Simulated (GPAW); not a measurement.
Planning a run of GPAW 26.7.0 on CsSnBr3 (Pm-3m). The input:

```python
import json
import numpy as np
from gpaw.mpi import world
from gpaw.response.g0w0 import G0W0

gw = G0W0('full.gpw',
    filename='gw',
    kpts=[0, 9],
    bands=(20, 24),
    ecut=80,
    nbands=323,
    integrate_gamma='WS',
    ppa=True)
gw.calculate()
res = {mode: {k: v for k, v in r.items() if k != 'sigma_eskwn'}
       for mode, r in gw.all_results.items()}

if world.rank == 0:
    with open('result.json', 'w') as f:
        json.dump(res, f, default=lambda x: x.tolist())
```

```sh
mpirun -n 8 gpaw python run.py
```

The stored states that it reads are on a 4×4×4 mesh. The structure is cubic, space group Pm-3m (No. 221). Conventional cell: a = 5.839 Å, b = 5.839 Å, c = 5.839 Å, α = 90.00°, β = 90.00°, γ = 90.00°. Nearest to Cs lie 12 Br at 4.13 Å. Sn has 6 Br at 2.92 Å nearest. Br has 2 Sn at 2.92 Å and 4 Cs at 4.13 Å nearest. Farther neighbours and most contacts between anions are not listed.

Question: How long will it take on 8 MPI ranks of AMD EPYC 9R45, shared host, and how much memory?

It took 1.9 min; on shared hardware allow 57 s to 3.8 min. Peak host memory was 4.4 GiB.

The screening grows as filled bands × empty bands × pairs of k points, times the square of the screening basis for the matrix.

[Paths, hosts, dates, memory and timing lines, banners, echoed tables and standing remarks are left out of the program output.]

[Logs are printed without paths, hosts, clocks, repeated set-up lines and the standing remarks that a program may print on its own settings, such as how far it seeks lower states.]

[Runs of the session that timed out or met a known fault of the program may be left out.]

[Hosts, paths, dates, database ids (printed as entryN), source tags and the programs' standing remarks are cut or masked in the printed files.]
